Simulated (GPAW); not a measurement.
# Cost against accuracy in the optics of CdTe, part 2 of 2

Settings are changed, step by step, from a base run on CdTe. The cell comes from an older database entry, whose edges can differ from later determinations, mostly by under a per cent.

GPAW 26.7.0; DFT, PBE, plane-wave PAW (GPAW data sets), scalar-relativistic, RPA, optical limit.

So far. Step 5 (Scissors of 1.2 eV): ε∞ goes from 8.63 to 6.55 and the main peak goes from 4.42 to 5.62 eV, at about the same cost.

The database entry behind the starting cell differs from later determinations by our own check (an axis about 1.1 % short against later determinations), so it need not match the best structure at ambient conditions.

## (6) Scissors of 1.6 eV (continued)

The runs together. Im ε against photon energy; read off at these points:

| photon energy (eV) | base run | scissors of 1.6 eV |
| --- | --- | --- |
| 0.000 | 0 | 0 |
| 0.250 | 0.158 | 0.0164 |
| 0.500 | 0.484 | 0.0337 |
| 0.750 | 1.96 | 0.0533 |
| 1.000 | 1.98 | 0.0771 |
| 1.250 | 0.868 | 0.108 |
| 1.500 | 1.29 | 0.155 |
| 1.750 | 3.76 | 0.235 |
| 2.000 | 2.08 | 0.422 |
| 2.250 | 3.66 | 1.15 |
| 2.500 | 6.03 | 3.10 |
| 2.624 | 6.32 | 1.80 |
| 2.750 | 5.47 | 1.09 |
| 3.000 | 6.01 | 1.03 |
| 3.250 | 7.10 | 2.69 |
| 3.426 | 7.68 | 3.51 |
| 3.500 | 7.41 | 2.71 |
| 3.750 | 6.01 | 2.52 |
| 4.000 | 5.53 | 6.03 |
| 4.250 | 9.78 | 6.31 |
| 4.425 | 12.2 | 5.16 |
| 4.500 | 11.8 | 5.56 |
| 4.750 | 7.93 | 6.93 |
| 5.000 | 7.80 | 7.62 |
| 5.173 | 8.98 | 6.54 |
| 5.250 | 8.90 | 5.99 |
| 5.500 | 7.96 | 5.61 |
| 5.750 | 5.32 | 7.85 |
| 6.000 | 5.45 | 12.2 |
| 6.250 | 5.51 | 9.69 |
| 6.500 | 4.81 | 7.38 |
| 6.750 | 4.84 | 9.01 |
| 7.000 | 3.74 | 8.65 |
| 7.250 | 3.08 | 5.99 |
| 7.500 | 3.53 | 5.49 |
| 7.750 | 2.64 | 5.64 |
| 8.000 | 2.43 | 5.35 |
| 8.250 | 2.11 | 4.87 |
| 8.500 | 1.79 | 4.42 |
| 8.750 | 1.46 | 3.33 |
| 9.000 | 1.55 | 3.43 |
| 9.250 | 1.49 | 3.20 |
| 9.500 | 1.32 | 2.51 |
| 9.750 | 1.25 | 2.29 |
| 10.000 | 1.36 | 1.98 |
| 10.250 | 0.940 | 1.66 |
| 10.500 | 0.907 | 1.55 |
| 10.750 | 0.869 | 1.50 |
| 11.000 | 0.956 | 1.46 |
| 11.250 | 0.932 | 1.34 |
| 11.500 | 1.06 | 1.36 |
| 11.750 | 0.895 | 1.14 |
| 12.000 | 0.748 | 0.916 |
| 12.250 | 0.606 | 0.907 |
| 12.500 | 0.663 | 0.987 |
| 12.750 | 0.710 | 0.928 |
| 13.000 | 0.770 | 1.05 |
| 13.250 | 0.750 | 1.01 |
| 13.500 | 0.667 | 0.832 |
| 13.750 | 0.612 | 0.657 |

ε∞ goes from 8.63 to 6.14 and the main peak goes from 4.42 to 6.02 eV, at about the same cost.

## (7) Scissors of 2 eV

Contents of df.py:

```python
from gpaw.response.df import DielectricFunction

df = DielectricFunction('full.gpw', frequencies={'type': 'nonlinear', 'domega0': 0.03, 'omega2': 8},
                        ecut=50,
                        eta=0.15,
                        nbands=40,
                        eshift=2.0,
                        txt='df.txt')
for direction in ['x']:
    df.get_dielectric_function(xc='RPA', direction=direction, filename=f'df_{direction}.csv')
```

On the command line:

```bash
$ OMP_NUM_THREADS=1 python df.py
```

Numbers of over 12 decimals in the logs are rounded to 6 here.

Output:

```text
Using integrator: PointIntegrator
NonLinearFrequencyDescriptor(from 0.000 to 42.921 eV, 445 points)
Nonperiodic BCs:  [False False False]
Using integrator: PointIntegrator
NonLinearFrequencyDescriptor(from 0.000 to 42.921 eV, 445 points)
Nonperiodic BCs:  [False False False]

Calculating chi0 body with:
    Ground state adapter containing:
    Number of spins: 1
    Number of kpoints: 729
    Number of irreducible kpoints: 35
    Number of completely occupied states: 9
    Number of partially occupied states: 9

    Linear response parametrization:
    q_c: [0.0, 0.0, 0.0]
[...]
Calculating chi0 optical extensions with:
    Ground state adapter containing:
    Number of spins: 1
    Number of kpoints: 729
    Number of irreducible kpoints: 35
    Number of completely occupied states: 9
    Number of partially occupied states: 9

    Linear response parametrization:
    Number of frequency points: 445
    Planewave cutoff: 50.0
    Number of bands: 40
    Number of planewaves: 59
    Broadening (eta): 0.15
Integrating chi0 head and wings.

Symmetries of q_c:
    Direct symmetries (Uq -> q): 24
    Indirect symmetries (TUq -> q): 24
In total 48 allowed symmetries.

35 groups of equivalent kpoints. 95.198903% reduction.

Integral kind: spectral function wings
```

It took 7.2 s on 1 thread of Intel Xeon Platinum 8488C (Sapphire Rapids), shared host; peak memory 0.3 GiB.

Read-outs, printed or worked out from the files:

| Item | Value |
| --- | --- |
| electronic dielectric constant ε∞, mean over x, y and z (by symmetry where fewer were run) | 5.796 |
| main peak of Im epsilon, first axis | 6.417 eV |

The runs together. Im ε against photon energy; read off at these points:

| photon energy (eV) | base run | scissors of 2 eV |
| --- | --- | --- |
| 0.000 | 0 | 0 |
| 0.250 | 0.158 | 0.0122 |
| 0.500 | 0.484 | 0.0249 |
| 0.750 | 1.96 | 0.0388 |
| 1.000 | 1.98 | 0.0548 |
| 1.250 | 0.868 | 0.0740 |
| 1.500 | 1.29 | 0.0988 |
| 1.750 | 3.76 | 0.134 |
| 2.000 | 2.08 | 0.189 |
| 2.250 | 3.66 | 0.296 |
| 2.500 | 6.03 | 0.594 |
| 2.624 | 6.32 | 1.01 |
| 2.750 | 5.47 | 2.06 |
| 3.000 | 6.01 | 2.06 |
| 3.250 | 7.10 | 0.936 |
| 3.426 | 7.68 | 1.09 |
| 3.500 | 7.41 | 1.35 |
| 3.750 | 6.01 | 3.82 |
| 4.000 | 5.53 | 2.14 |
| 4.250 | 9.78 | 3.71 |
| 4.425 | 12.2 | 6.20 |
| 4.500 | 11.8 | 6.10 |
| 4.750 | 7.93 | 5.54 |
| 5.000 | 7.80 | 6.08 |
| 5.173 | 8.98 | 7.11 |
| 5.250 | 8.90 | 7.19 |
| 5.500 | 7.96 | 7.45 |
| 5.750 | 5.32 | 6.08 |
| 6.000 | 5.45 | 5.63 |
| 6.250 | 5.51 | 9.91 |
| 6.441 | 5.06 | 12.3 |
| 6.500 | 4.81 | 11.9 |
| 6.750 | 4.84 | 8.09 |
| 7.000 | 3.74 | 7.91 |
| 7.250 | 3.08 | 9.04 |
| 7.500 | 3.53 | 8.11 |
| 7.750 | 2.64 | 5.42 |
| 8.000 | 2.43 | 5.55 |
| 8.250 | 2.11 | 5.61 |
| 8.500 | 1.79 | 4.92 |
| 8.750 | 1.46 | 4.94 |
| 9.000 | 1.55 | 3.86 |
| 9.250 | 1.49 | 3.18 |
| 9.500 | 1.32 | 3.61 |
| 9.750 | 1.25 | 2.72 |
| 10.000 | 1.36 | 2.50 |
| 10.250 | 0.940 | 2.19 |
| 10.500 | 0.907 | 1.86 |
| 10.750 | 0.869 | 1.51 |
| 11.000 | 0.956 | 1.60 |
| 11.250 | 0.932 | 1.54 |
| 11.500 | 1.06 | 1.38 |
| 11.750 | 0.895 | 1.31 |
| 12.000 | 0.748 | 1.40 |
| 12.250 | 0.606 | 0.982 |
| 12.500 | 0.663 | 0.941 |
| 12.750 | 0.710 | 0.899 |
| 13.000 | 0.770 | 0.995 |
| 13.250 | 0.750 | 0.965 |
| 13.500 | 0.667 | 1.10 |
| 13.750 | 0.612 | 0.936 |

ε∞ goes from 8.63 to 5.80 and the main peak goes from 4.42 to 6.42 eV, at about the same cost.

## (8) Cost and result

Times are for 1 thread of Intel Xeon Platinum 8488C (Sapphire Rapids), shared host. The series side by side:

| no. | run | electronic dielectric constant ε∞, mean over x, y and z (by symmetry where fewer were run) | main peak of Im epsilon, first axis (eV) | time | memory (GiB) |
| --- | --- | --- | --- | --- | --- |
| 1 | dielectric function, RPA | 8.626 | 4.418 | 7.2 s | 0.3 |
| 2 | scissors of 0.4 eV | 7.712 | 4.813 | 7.2 s | 0.3 |
| 3 | scissors of 0.8 eV | 7.059 | 5.220 | 7.3 s | 0.3 |
| 4 | scissors of 1.2 eV | 6.552 | 5.621 | 7.2 s | 0.3 |
| 5 | scissors of 1.6 eV | 6.141 | 6.021 | 7.1 s | 0.3 |
| 6 | scissors of 2 eV | 5.796 | 6.417 | 7.2 s | 0.3 |

## (9) What came out

```
electronic dielectric constant ε∞, mean over x, y and z (by symmetry where fewer were run) (RPA) : 8.63
main peak of Im epsilon, first axis                                                              : 4.42 eV
```

In words: ε∞ moves most in “scissors of 2 eV” (-33 %), “scissors of 1.6 eV” (-29 %) and “scissors of 1.2 eV” (-24 %). Local fields change the static value along x from 9.58 to 8.63 (-10 %). Across the runs of step 8 the electronic dielectric constant ε∞, mean over x, y and z (by symmetry where fewer were run) runs from 5.80 (scissors of 2 eV) to 8.63 (dielectric function, RPA). Excitons and phonon-assisted transitions are missing; PBE gaps are as a rule too small, which pulls the onset down and ε∞ up. Spin-orbit coupling is left out although heavy atoms are present. The sum runs over mesh points, so small or evenly spaced maxima can still be ripples of the mesh. In this version of GPAW the matrix elements of the optical limit are incomplete, which can lower ε − 1 by up to a tenth where first-row anions or d states rule, and shift it by more in d metals.

[Machine, clock and banner lines and Python warnings are left out of the logs.]

[Logs are printed without paths, hosts, clocks, repeated set-up lines and the standing remarks that a program may print on its own settings, such as how far it seeks lower states.]

[Hosts, paths, dates, database ids (printed as entryN), source tags and the programs' standing remarks are cut or masked in the printed files.]
